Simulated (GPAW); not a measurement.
# How the Hubbard U moves the magnetism of MnI2

How far do the magnetic results of MnI2 hang on the Hubbard U?

Main program and level: GPAW 26.7.0; PBE with several values of U; plane waves with GPAW's PAW setups, scalar-relativistic.

The database entry behind the starting cell has ideal inner coordinates that were not refined, so it need not match the best structure at ambient conditions.

## Step 1: The structure

The structure is trigonal, space group P-3m1 (No. 164). The conventional cell has a = 4.160 Å, b = 4.160 Å, c = 6.820 Å, α = 90.00°, β = 90.00°, γ = 120.00°. Nearest to Mn lie 6 I at 2.95 Å. Nearest to I lie 3 Mn at 2.95 Å. Farther neighbours and most contacts between anions are not listed.

Structure file:

```
Mn I
1.0
     4.16000    0.00000    0.00000
    -2.08000    3.60267    0.00000
     0.00000    0.00000    6.82000
Mn I
1 2
Direct
  0.00000 0.00000 0.00000
  0.33333 0.66667 0.25000
  0.66667 0.33333 0.75000
```

## Step 2: Rung 1 (no U), start ferro +

Each rung takes a larger U, to see how far the results hang on a number that is chosen.

Contents of order1.py:

```python
import json
import numpy as np
from ase import Atoms
from ase.parallel import paropen, parprint
from gpaw import GPAW

atoms = Atoms(['Mn', 'I', 'I'],
    cell=[[4.16, 0.0, 0.0],
         [-2.08, 3.60266568, 0.0],
         [0.0, 0.0, 6.82]],
    scaled_positions=[[0.0, 0.0, 0.0],
         [0.33333333, 0.66666667, 0.25],
         [0.66666667, 0.33333333, 0.75]],
    pbc=True,
    magmoms=[4.5, 0.0, 0.0])
atoms.calc = GPAW(mode={'name': 'pw', 'ecut': 550},
    xc='PBE',
    kpts={'size': (6, 6, 6), 'gamma': True},
    occupations={'name': 'fermi-dirac', 'width': 0.05},
    convergence={'density': 1e-05, 'energy': 1e-05},
    maxiter=200,
    symmetry={'tolerance': 1e-4},
    txt='order1.txt')
e = atoms.get_potential_energy(force_consistent=True)
res = {'free_energy': e, 'energy_sigma0': atoms.get_potential_energy(), 'fermi_energy': atoms.calc.get_fermi_level()}
res['moments'] = atoms.get_magnetic_moments().tolist()
res['total'] = atoms.get_magnetic_moment()
parprint('site moments (muB):', np.round(res['moments'], 3))
parprint(f"total moment: {res['total']:.3f} muB")
parprint(f'free energy: {e:.6f} eV')
atoms.calc.write('order1.gpw')
with paropen('results.json', 'w') as f:
    json.dump(res, f)
```

Started as:

```sh
$ OMP_NUM_THREADS=1 mpirun -n 2 gpaw python order1.py > order1.log
```

Numbers of over 12 decimals in the logs are rounded to 6 here.

Log:

```text
site moments (muB): [4.289 0.079 0.079]
total moment: 5.000 muB
free energy: -13.892560 eV

--- order1.txt ---
Input parameters:
  mode=PW(ecut=550),
  convergence={'density': 1e-05, 'energy': 1e-05},
  kpts=MonkhorstPack(size=(6, 6, 6), gamma=True),
  maxiter=200,
  occupations=Occupations(name='fermi-dirac', width=0.05),
  symmetry=Symmetry(tolerance=0.0001),
  xc=XC(name='PBE')

Diagonalizing LCAO Hamiltonian
Converting LCAO to pw mode

             I

         I

       Mn

Atoms  # Å, Bohr magnetons
|   | symbol |         x |        y |        z |    initial magnetic moments |
|---|--------|-----------|----------|----------|-----------------------------|
| 0 |     Mn |  0.000000 | 0.000000 | 0.000000 | ( 0.0000,  0.0000,  4.5000) |
| 1 |      I | -0.000000 | 2.401777 | 1.705000 | ( 0.0000,  0.0000,  0.0000) |
| 2 |      I |  2.080000 | 1.200889 | 5.115000 | ( 0.0000,  0.0000,  0.0000) |

Unit cell  # Å
| periodic |         x |        y |        z |  lengths |     angles |
|----------|-----------|----------|----------|----------|------------|
|      yes |  4.160000 | 0.000000 | 0.000000 | 4.160000 |  90.000000 |
|      yes | -2.080000 | 3.602666 | 0.000000 | 4.160000 |  90.000000 |
|      yes |  0.000000 | 0.000000 | 6.820000 | 6.820000 | 120.000000 |

Number of symmetries: 12

BZ-sampling:
  Number of BZ points: 216
  Number of IBZ points: 34

  Monkhorst-Pack size: [6, 6, 6]
  Monkhorst-Pack shift: [0.083333, 0.083333, 0.083333]

Plane wave coefficients: 3027
Cutoff: 550.0 eV

Spin-components: 2 (collinear spins)
Bands:           21
Projectors:      16
Spin-degeneracy: 1
Datatype:        complex128

Parallelization:
  kpt:    2
  domain: 1
  band:   1

Density:
  Valence electrons: 29.0
  Components: 2
  Grid points: [24 24 40]
  Charge: 0.0  # |e|

Potential:
  Grid points: [24 24 40]

[... setups left out ...]
Reference energy: -418595.679405  # eV

eigensolver:
  PPCG
  Converge bands: occupied
  niter=2

density mixing:
  MSR1-Mixer
  Pratt-step length: 0.05
  Maximum mixing coefficient: 0.75
  Old densities: 10
  SVD Regularization: 0.005
  Good broyden scale: 1.0
  Trust region scale: 1.0
  Backstep threshold: 4.0
  History deletion threshold: 6.0
  Fourier metric: weight=20.0, sigma=0.015

occupation numbers:
  Fermi-Dirac:
    width: 0.0500  # eV

poisson solver:
  ecut: 4400.0  # eV

xc functional:
  name: PBE with 2 nearest neighbor stencil

convergence criteria:
- Maximum integral of absolute [dens]ity change: 1e-05 electrons / valence electron
- Maximum [total energy] change in last 3 cyles: 1e-05 eV / valence electron
- Maximum integral of absolute [eigenst]ate change: 4e-08 eV^2 / valence electron
maximum number of iterations: 200

SCF iterations
|iter     |      energy | eigst |  dens |  magmom |
|---------|-------------|-------|-------|---------|
|iter:   1|       0s |  -13.932241 | -0.08 |       |  +4.5027|
|iter:   2|       6s |  -13.891313 | -2.05 | -1.19 |  +4.5276|
|iter:   3|      12s |  -13.877080 | -2.32 | -1.23 |  +4.7597|
|iter:   4|      18s |  -13.888022 | -2.68 | -1.53 |  +4.9283|
|iter:   5|      24s |  -13.892009 | -3.46 | -2.06 |  +4.9840|
|iter:   6|      30s |  -13.892524 | -4.14 | -2.55 |  +5.0026|
|iter:   7|      36s |  -13.892543 | -5.38 | -3.17 |  +5.0002|
|iter:   8|      42s |  -13.892560c| -5.47 | -3.44 |  +5.0002|
|iter:   9|      48s |  -13.892560c| -6.98 | -4.37 |  +5.0000|
|iter:  10|      52s |  -13.892560c| -7.58c| -4.77 |  +5.0000|
|iter:  11|      55s |  -13.892560c| -8.09c| -5.68c|  +5.0000|

Converged in 11 steps
Energy contributions relative to reference atoms: (reference = -418595.679405)

Energy contributions:
  Kinetic:          19.732035
  Coulomb:         -17.020611
  Zero:              0.088039
  External:          0.000000
  Xc:              -16.692022
  Entropy:          -0.000001
  Spinorbit:         0.000000
  ----------------------------
  Free energy:     -13.892560
  Extrapolated:    -13.892560

dipole moment: (-4.559899, -7.897976, -14.951206)  # |e|*Ang

Total magnetic moment: (0.000000, 0.000000, 4.999995)

Local magnetic moments
|        x |        y |        z |
|----------|----------|----------|
| 0.000000 | 0.000000 | 4.288838 |  # Mn   0
| 0.000000 | 0.000000 | 0.079259 |  # I    1
| 0.000000 | 0.000000 | 0.079259 |  # I    2

Fermi level: 4.090
Eigenvalues  # (at kpt = [0.000, 0.000, 0.000])
| band index |      eig [eV] | occ [0-1] |      eig [eV] | occ [0-1] |
|------------|---------------|-----------|---------------|-----------|
|          0 |       -77.838 |     1.000 |       -73.028 |     1.000 |
|        ... |               |           |               |           |
|          7 |         0.201 |     1.000 |         1.778 |     1.000 |
|          8 |         0.201 |     1.000 |         1.778 |     1.000 |
|          9 |         0.953 |     1.000 |         2.742 |     1.000 |
|         10 |         0.954 |     1.000 |         2.742 |     1.000 |
|         11 |         1.159 |     1.000 |         2.798 |     1.000 |
|         12 |         2.622 |     1.000 |         4.997 |     0.000 |
|         13 |         2.622 |     1.000 |         5.000 |     0.000 |
|         14 |         2.686 |     1.000 |         5.071 |     0.000 |
|         15 |         3.383 |     1.000 |         5.825 |     0.000 |
|         16 |         3.383 |     1.000 |         5.825 |     0.000 |
|         17 |         6.185 |     0.000 |         6.964 |     0.000 |
|         18 |         7.527 |     0.000 |         7.927 |     0.000 |
|         19 |         9.609 |     0.000 |        10.341 |     0.000 |
|         20 |         9.609 |     0.000 |        10.341 |     0.000 |

Gap: 1.156 eV
Transition (v -> c):
  (s=0, k=3, n=16, [0.00, 0.00, 0.50]) -> (s=1, k=30, n=12, [0.50, 0.50, 0.00])
Direct/indirect transitions are different
Direct gap: 1.296 eV
Transition at: (s=0->1, k=30, n=16, [0.50, 0.50, 0.00])
```

It took 67 s on 2 MPI ranks of Arm Neoverse N1, shared host; peak memory 0.5 GiB; 2.2 min of CPU time.

Spin moment in the augmentation sphere by atom:

| atom | spin moment in the augmentation sphere (μB) |
| --- | --- |
| Mn1 | 4.29 |
| I2 | 0.08 |
| I3 | 0.08 |

This step gave:

* magnetization: 5.000 μB
* final state: ferromagnetic

After 11 cycles the largest moment stands at 4.29 μB.

## Step 3: Rung 1 (no U), start antiferro q=(0,1/2,0) +-

The second start gives the energy difference between the two end states, the quantity that is followed up the ladder. Its q is in fractions of the reciprocal vectors of the first run's cell.

Contents of order2.py:

```python
import json
import numpy as np
from ase import Atoms
from ase.parallel import paropen, parprint
from gpaw import GPAW

atoms = Atoms(['Mn', 'Mn', 'I', 'I', 'I', 'I'],
    cell=[[4.16, 0.0, 0.0],
         [-4.16, 7.20533136, 0.0],
         [0.0, 0.0, 6.82]],
    scaled_positions=[[0.0, 0.0, 0.0],
         [0.0, 0.5, 0.0],
         [0.33333333, 0.33333333, 0.25],
         [0.33333333, 0.83333333, 0.25],
         [0.66666667, 0.16666667, 0.75],
         [0.66666667, 0.66666667, 0.75]],
    pbc=True,
    magmoms=[4.5, -4.5, 0.0, 0.0, 0.0, 0.0])
atoms.calc = GPAW(mode={'name': 'pw', 'ecut': 550},
    xc='PBE',
    kpts={'size': (6, 3, 6), 'gamma': True},
    occupations={'name': 'fermi-dirac', 'width': 0.05},
    convergence={'density': 1e-05, 'energy': 1e-05},
    maxiter=200,
    symmetry={'tolerance': 1e-4},
    txt='order2.txt')
e = atoms.get_potential_energy(force_consistent=True)
res = {'free_energy': e, 'energy_sigma0': atoms.get_potential_energy(), 'fermi_energy': atoms.calc.get_fermi_level()}
res['moments'] = atoms.get_magnetic_moments().tolist()
res['total'] = atoms.get_magnetic_moment()
parprint('site moments (muB):', np.round(res['moments'], 3))
parprint(f"total moment: {res['total']:.3f} muB")
parprint(f'free energy: {e:.6f} eV')
atoms.calc.write('order2.gpw')
with paropen('results.json', 'w') as f:
    json.dump(res, f)
```

Started as:

```sh
$ OMP_NUM_THREADS=1 mpirun -n 2 gpaw python order2.py > order2.log
```

Log:

```text
site moments (muB): [ 4.263 -4.263 -0.022  0.022  0.022 -0.022]
total moment: 0.000 muB
free energy: -27.814421 eV

--- order2.txt ---
Input parameters:
  mode=PW(ecut=550),
  convergence={'density': 1e-05, 'energy': 1e-05},
  kpts=MonkhorstPack(size=(6, 3, 6), gamma=True),
  maxiter=200,
  occupations=Occupations(name='fermi-dirac', width=0.05),
  symmetry=Symmetry(tolerance=0.0001),
  xc=XC(name='PBE')

Diagonalizing LCAO Hamiltonian
Converting LCAO to pw mode

               I

                  I

           I

              I
         Mn

            Mn

Atoms  # Å, Bohr magnetons
|   | symbol |         x |        y |        z |    initial magnetic moments |
|---|--------|-----------|----------|----------|-----------------------------|
| 0 |     Mn |  0.000000 | 0.000000 | 0.000000 | ( 0.0000,  0.0000,  4.5000) |
| 1 |     Mn | -2.080000 | 3.602666 | 0.000000 | ( 0.0000,  0.0000, -4.5000) |
| 2 |      I |  0.000000 | 2.401777 | 1.705000 | ( 0.0000,  0.0000,  0.0000) |
| 3 |      I | -2.080000 | 6.004443 | 1.705000 | ( 0.0000,  0.0000,  0.0000) |
| 4 |      I |  2.080000 | 1.200889 | 5.115000 | ( 0.0000,  0.0000,  0.0000) |
| 5 |      I |  0.000000 | 4.803554 | 5.115000 | ( 0.0000,  0.0000,  0.0000) |

Number of symmetries: 2

BZ-sampling:
  Number of BZ points: 108
  Number of IBZ points: 56

  Monkhorst-Pack size: [6, 3, 6]
  Monkhorst-Pack shift: [0.083333, 0.0, 0.083333]

Plane wave coefficients: 6019
Cutoff: 550.0 eV

Spin-components: 2 (collinear spins)
Bands:           39
Projectors:      32
Spin-degeneracy: 1
Datatype:        complex128

Parallelization:
  kpt:    2
  domain: 1
  band:   1

[...]
Zero:              0.178863
  External:          0.000000
  Xc:              -33.210211
  Entropy:          -0.000000
  Spinorbit:         0.000000
  ----------------------------
  Free energy:     -27.814421
  Extrapolated:    -27.814421

dipole moment: (-9.118119, -15.792920, -29.896790)  # |e|*Ang

Total magnetic moment: (0.000000, 0.000000, 0.000000)

Local magnetic moments
|        x |        y |         z |
|----------|----------|-----------|
| 0.000000 | 0.000000 |  4.262597 |  # Mn   0
| 0.000000 | 0.000000 | -4.262597 |  # Mn   1
| 0.000000 | 0.000000 | -0.021889 |  # I    2
| 0.000000 | 0.000000 |  0.021889 |  # I    3
| 0.000000 | 0.000000 |  0.021889 |  # I    4
| 0.000000 | 0.000000 | -0.021889 |  # I    5

Fermi level: 4.110
Eigenvalues  # (at kpt = [0.000, 0.000, 0.000])
| band index |      eig [eV] | occ [0-1] |      eig [eV] | occ [0-1] |
|------------|---------------|-----------|---------------|-----------|
|          0 |       -77.806 |     1.000 |       -77.806 |     1.000 |
|        ... |               |           |               |           |
|         21 |         1.422 |     1.000 |         1.422 |     1.000 |
|         22 |         1.637 |     1.000 |         1.637 |     1.000 |
|         23 |         1.975 |     1.000 |         1.975 |     1.000 |
|         24 |         2.678 |     1.000 |         2.678 |     1.000 |
[...]
|         34 |         6.418 |     0.000 |         6.418 |     0.000 |
|         35 |         7.283 |     0.000 |         7.283 |     0.000 |
|         36 |         7.684 |     0.000 |         7.684 |     0.000 |
|        ... |               |           |               |           |
|         38 |         9.657 |     0.000 |         9.657 |     0.000 |

Gap: 1.461 eV
Transition (v -> c):
  (s=0, k=6, n=28, [0.00, 0.33, 0.00]) -> (s=0, k=0, n=29, [0.00, 0.00, 0.00])
Direct/indirect transitions are different
Direct gap: 1.470 eV
Transition at: (s=0, k=6, n=28, [0.00, 0.33, 0.00])

[key lines of the parts left out:]
Converged in 12 steps
```

Wall time 7.7 min (2 MPI ranks); peak memory 0.99 GiB; 15 min of CPU time.

Spin moment in the augmentation sphere by atom:

| atom | spin moment in the augmentation sphere (μB) |
| --- | --- |
| Mn1 | 4.26 |
| Mn2 | -4.26 |
| I3 | -0.02 |
| I4 | 0.02 |
| I5 | 0.02 |
| I6 | -0.02 |

This step gave:

| Property | Result |
| --- | --- |
| magnetization | 0 μB |
| final state | antiferromagnetic |

This start lies -14.7 meV a seeded atom from the first; its largest moment is 4.26 μB.

## Step 4: Rung 2 (U = 1.5 eV on Mn d), start ferro +

order1.py is the script of step 2 with these lines changed:

```diff
@@ -21,2 +21,3 @@
     maxiter=200,
+    setups={'Mn': ':d,1.5'},
     symmetry={'tolerance': 1e-4},
```

Started as:

```sh
$ OMP_NUM_THREADS=1 mpirun -n 2 gpaw python order1.py > order1.log
```

Log:

```text
site moments (muB): [4.387 0.06  0.06 ]
total moment: 5.000 muB
free energy: -13.730087 eV

--- order1.txt ---
Input parameters:
  mode=PW(ecut=550),
  convergence={'density': 1e-05, 'energy': 1e-05},
  kpts=MonkhorstPack(size=(6, 6, 6), gamma=True),
  maxiter=200,
  occupations=Occupations(name='fermi-dirac', width=0.05),
  setups={'Mn': ':d,1.5'},
  symmetry=Symmetry(tolerance=0.0001),
  xc=XC(name='PBE')

[...]
|         18 |         7.531 |     0.000 |         7.912 |     0.000 |
|         19 |         9.596 |     0.000 |        10.317 |     0.000 |
|         20 |         9.596 |     0.000 |        10.317 |     0.000 |

Gap: 1.840 eV
Transition (v -> c):
  (s=0, k=3, n=16, [0.00, 0.00, 0.50]) -> (s=1, k=30, n=12, [0.50, 0.50, 0.00])
Direct/indirect transitions are different
Direct gap: 1.996 eV
Transition at: (s=0->1, k=30, n=16, [0.50, 0.50, 0.00])

[key lines of the parts left out:]
Free energy:     -13.730087
Converged in 11 steps
dipole moment: (-4.553319, -7.886580, -14.929633)  # |e|*Ang
Fermi level: 4.247
```

Elapsed: 68 s, on 2 MPI ranks; peak memory 0.5 GiB.

Read from the output:

* magnetization: 5.000 μB
* final state: ferromagnetic
* largest moment: 4.387 μB

The largest moment moves by +0.10 μB from rung 1, at 1.0 times its CPU time.

## Step 5: Rung 2 (U = 1.5 eV on Mn d), start antiferro q=(0,1/2,0) +-

order2.py is the script of step 3 with these lines changed:

```diff
@@ -24,2 +24,3 @@
     maxiter=200,
+    setups={'Mn': ':d,1.5'},
     symmetry={'tolerance': 1e-4},
```

Started as:

```sh
$ OMP_NUM_THREADS=1 mpirun -n 2 gpaw python order2.py > order2.log
```

Log:

```text
site moments (muB): [ 4.372 -4.372 -0.017  0.017  0.017 -0.017]
total moment: 0.000 muB
free energy: -27.471094 eV

--- order2.txt ---
Input parameters:
  mode=PW(ecut=550),
  convergence={'density': 1e-05, 'energy': 1e-05},
  kpts=MonkhorstPack(size=(6, 3, 6), gamma=True),
  maxiter=200,
  occupations=Occupations(name='fermi-dirac', width=0.05),
  setups={'Mn': ':d,1.5'},
  symmetry=Symmetry(tolerance=0.0001),
[...]
|         35 |         7.347 |     0.000 |         7.347 |     0.000 |
|         36 |         7.680 |     0.000 |         7.680 |     0.000 |
|        ... |               |           |               |           |
|         38 |         9.645 |     0.000 |         9.645 |     0.000 |

Gap: 2.135 eV
Transition (v -> c):
  (s=0, k=6, n=28, [0.00, 0.33, 0.00]) -> (s=0, k=46, n=29, [0.50, 0.00, 0.00])
Direct/indirect transitions are different
Direct gap: 2.189 eV
Transition at: (s=0, k=6, n=28, [0.00, 0.33, 0.00])

[key lines of the parts left out:]
Free energy:     -27.471094
Converged in 11 steps
dipole moment: (-9.105197, -15.770530, -29.854412)  # |e|*Ang
Fermi level: 4.258
```

It took 7.3 min on 2 MPI ranks; peak memory 1 GiB.

This step gave:

```yaml
magnetization: 0 μB
final_state: antiferromagnetic
largest_moment: 4.372 μB
```

This start lies -5.5 meV a seeded atom from the first, a change of +9.2 meV since rung 1; its largest moment is 4.37 μB.

## Step 6: Rung 3 (U = 3 eV on Mn d), start ferro +

order1.py is the script of step 4 with these lines changed:

```diff
@@ -21,3 +21,3 @@
     maxiter=200,
-    setups={'Mn': ':d,1.5'},
+    setups={'Mn': ':d,3.0'},
     symmetry={'tolerance': 1e-4},
```

Started as:

```sh
$ OMP_NUM_THREADS=1 mpirun -n 2 gpaw python order1.py > order1.log
```

Log:

```text
site moments (muB): [4.467 0.044 0.044]
total moment: 5.000 muB
free energy: -13.634945 eV

--- order1.txt ---
Input parameters:
  mode=PW(ecut=550),
  convergence={'density': 1e-05, 'energy': 1e-05},
  kpts=MonkhorstPack(size=(6, 6, 6), gamma=True),
  maxiter=200,
  occupations=Occupations(name='fermi-dirac', width=0.05),
  setups={'Mn': ':d,3.0'},
  symmetry=Symmetry(tolerance=0.0001),
  xc=XC(name='PBE')

[...]
|         18 |         7.534 |     0.000 |         7.900 |     0.000 |
|         19 |         9.588 |     0.000 |        10.299 |     0.000 |
|         20 |         9.588 |     0.000 |        10.299 |     0.000 |

Gap: 2.410 eV
Transition (v -> c):
  (s=0, k=3, n=16, [0.00, 0.00, 0.50]) -> (s=1, k=30, n=12, [0.50, 0.50, 0.00])
Direct/indirect transitions are different
Direct gap: 2.572 eV
Transition at: (s=0->1, k=30, n=16, [0.50, 0.50, 0.00])

[key lines of the parts left out:]
Free energy:     -13.634945
Converged in 10 steps
dipole moment: (-4.545522, -7.873075, -14.904068)  # |e|*Ang
Fermi level: 4.250
```

The job ended after 63 s (2 MPI ranks; peak memory 0.5 GiB).

Read from the output:

- magnetization: 5 μB
- final state: ferromagnetic
- largest moment: 4.467 μB

The largest moment moves by +0.08 μB from rung 2, at 0.93 times its CPU time.

## Step 7: Rung 3 (U = 3 eV on Mn d), start antiferro q=(0,1/2,0) +-

order2.py is the script of step 5 with these lines changed:

```diff
@@ -24,3 +24,3 @@
     maxiter=200,
-    setups={'Mn': ':d,1.5'},
+    setups={'Mn': ':d,3.0'},
     symmetry={'tolerance': 1e-4},
```

Started as:

```sh
$ OMP_NUM_THREADS=1 mpirun -n 2 gpaw python order2.py > order2.log
```

Log:

```text
site moments (muB): [ 4.456 -4.456 -0.012  0.012  0.012 -0.012]
total moment: 0.000 muB
free energy: -27.272213 eV

--- order2.txt ---
Input parameters:
  mode=PW(ecut=550),
  convergence={'density': 1e-05, 'energy': 1e-05},
  kpts=MonkhorstPack(size=(6, 3, 6), gamma=True),
  maxiter=200,
  occupations=Occupations(name='fermi-dirac', width=0.05),
  setups={'Mn': ':d,3.0'},
  symmetry=Symmetry(tolerance=0.0001),
[...]
|         35 |         7.517 |     0.000 |         7.517 |     0.000 |
|         36 |         7.677 |     0.000 |         7.677 |     0.000 |
|        ... |               |           |               |           |
|         38 |         9.637 |     0.000 |         9.637 |     0.000 |

Gap: 2.557 eV
Transition (v -> c):
  (s=0, k=6, n=28, [0.00, 0.33, 0.00]) -> (s=0, k=46, n=29, [0.50, 0.00, 0.00])
Direct/indirect transitions are different
Direct gap: 2.732 eV
Transition at: (s=0, k=46, n=28, [0.50, 0.00, 0.00])

[key lines of the parts left out:]
Free energy:     -27.272213
Converged in 11 steps
dipole moment: (-9.089777, -15.743824, -29.803856)  # |e|*Ang
Fermi level: 4.238
```

Run time: 7.2 min. Hardware: 2 MPI ranks; peak memory 1 GiB; 14 min of CPU time.

This step gave:

| Item | Value |
| --- | --- |
| magnetization | 0 μB |
| final state | antiferromagnetic |
| largest moment | 4.456 μB |

This start lies -1.2 meV a seeded atom from the first, a change of +4.3 meV since rung 2; its largest moment is 4.46 μB.

(Continued in part 2 of 2.)

[Logs and program files are shortened in this print: banners, set-up blocks, solver, clock and traceback lines can be left out without a mark of their own.]

[Logs are printed without paths, hosts, clocks, repeated set-up lines and the standing remarks that a program may print on its own settings, such as how far it seeks lower states.]

[Hosts, paths, dates, database ids (printed as entryN), source tags and the programs' standing remarks are cut or masked in the printed files.]

[Where a cell is said to come from a database of computed structures, the database is the Materials Project.]
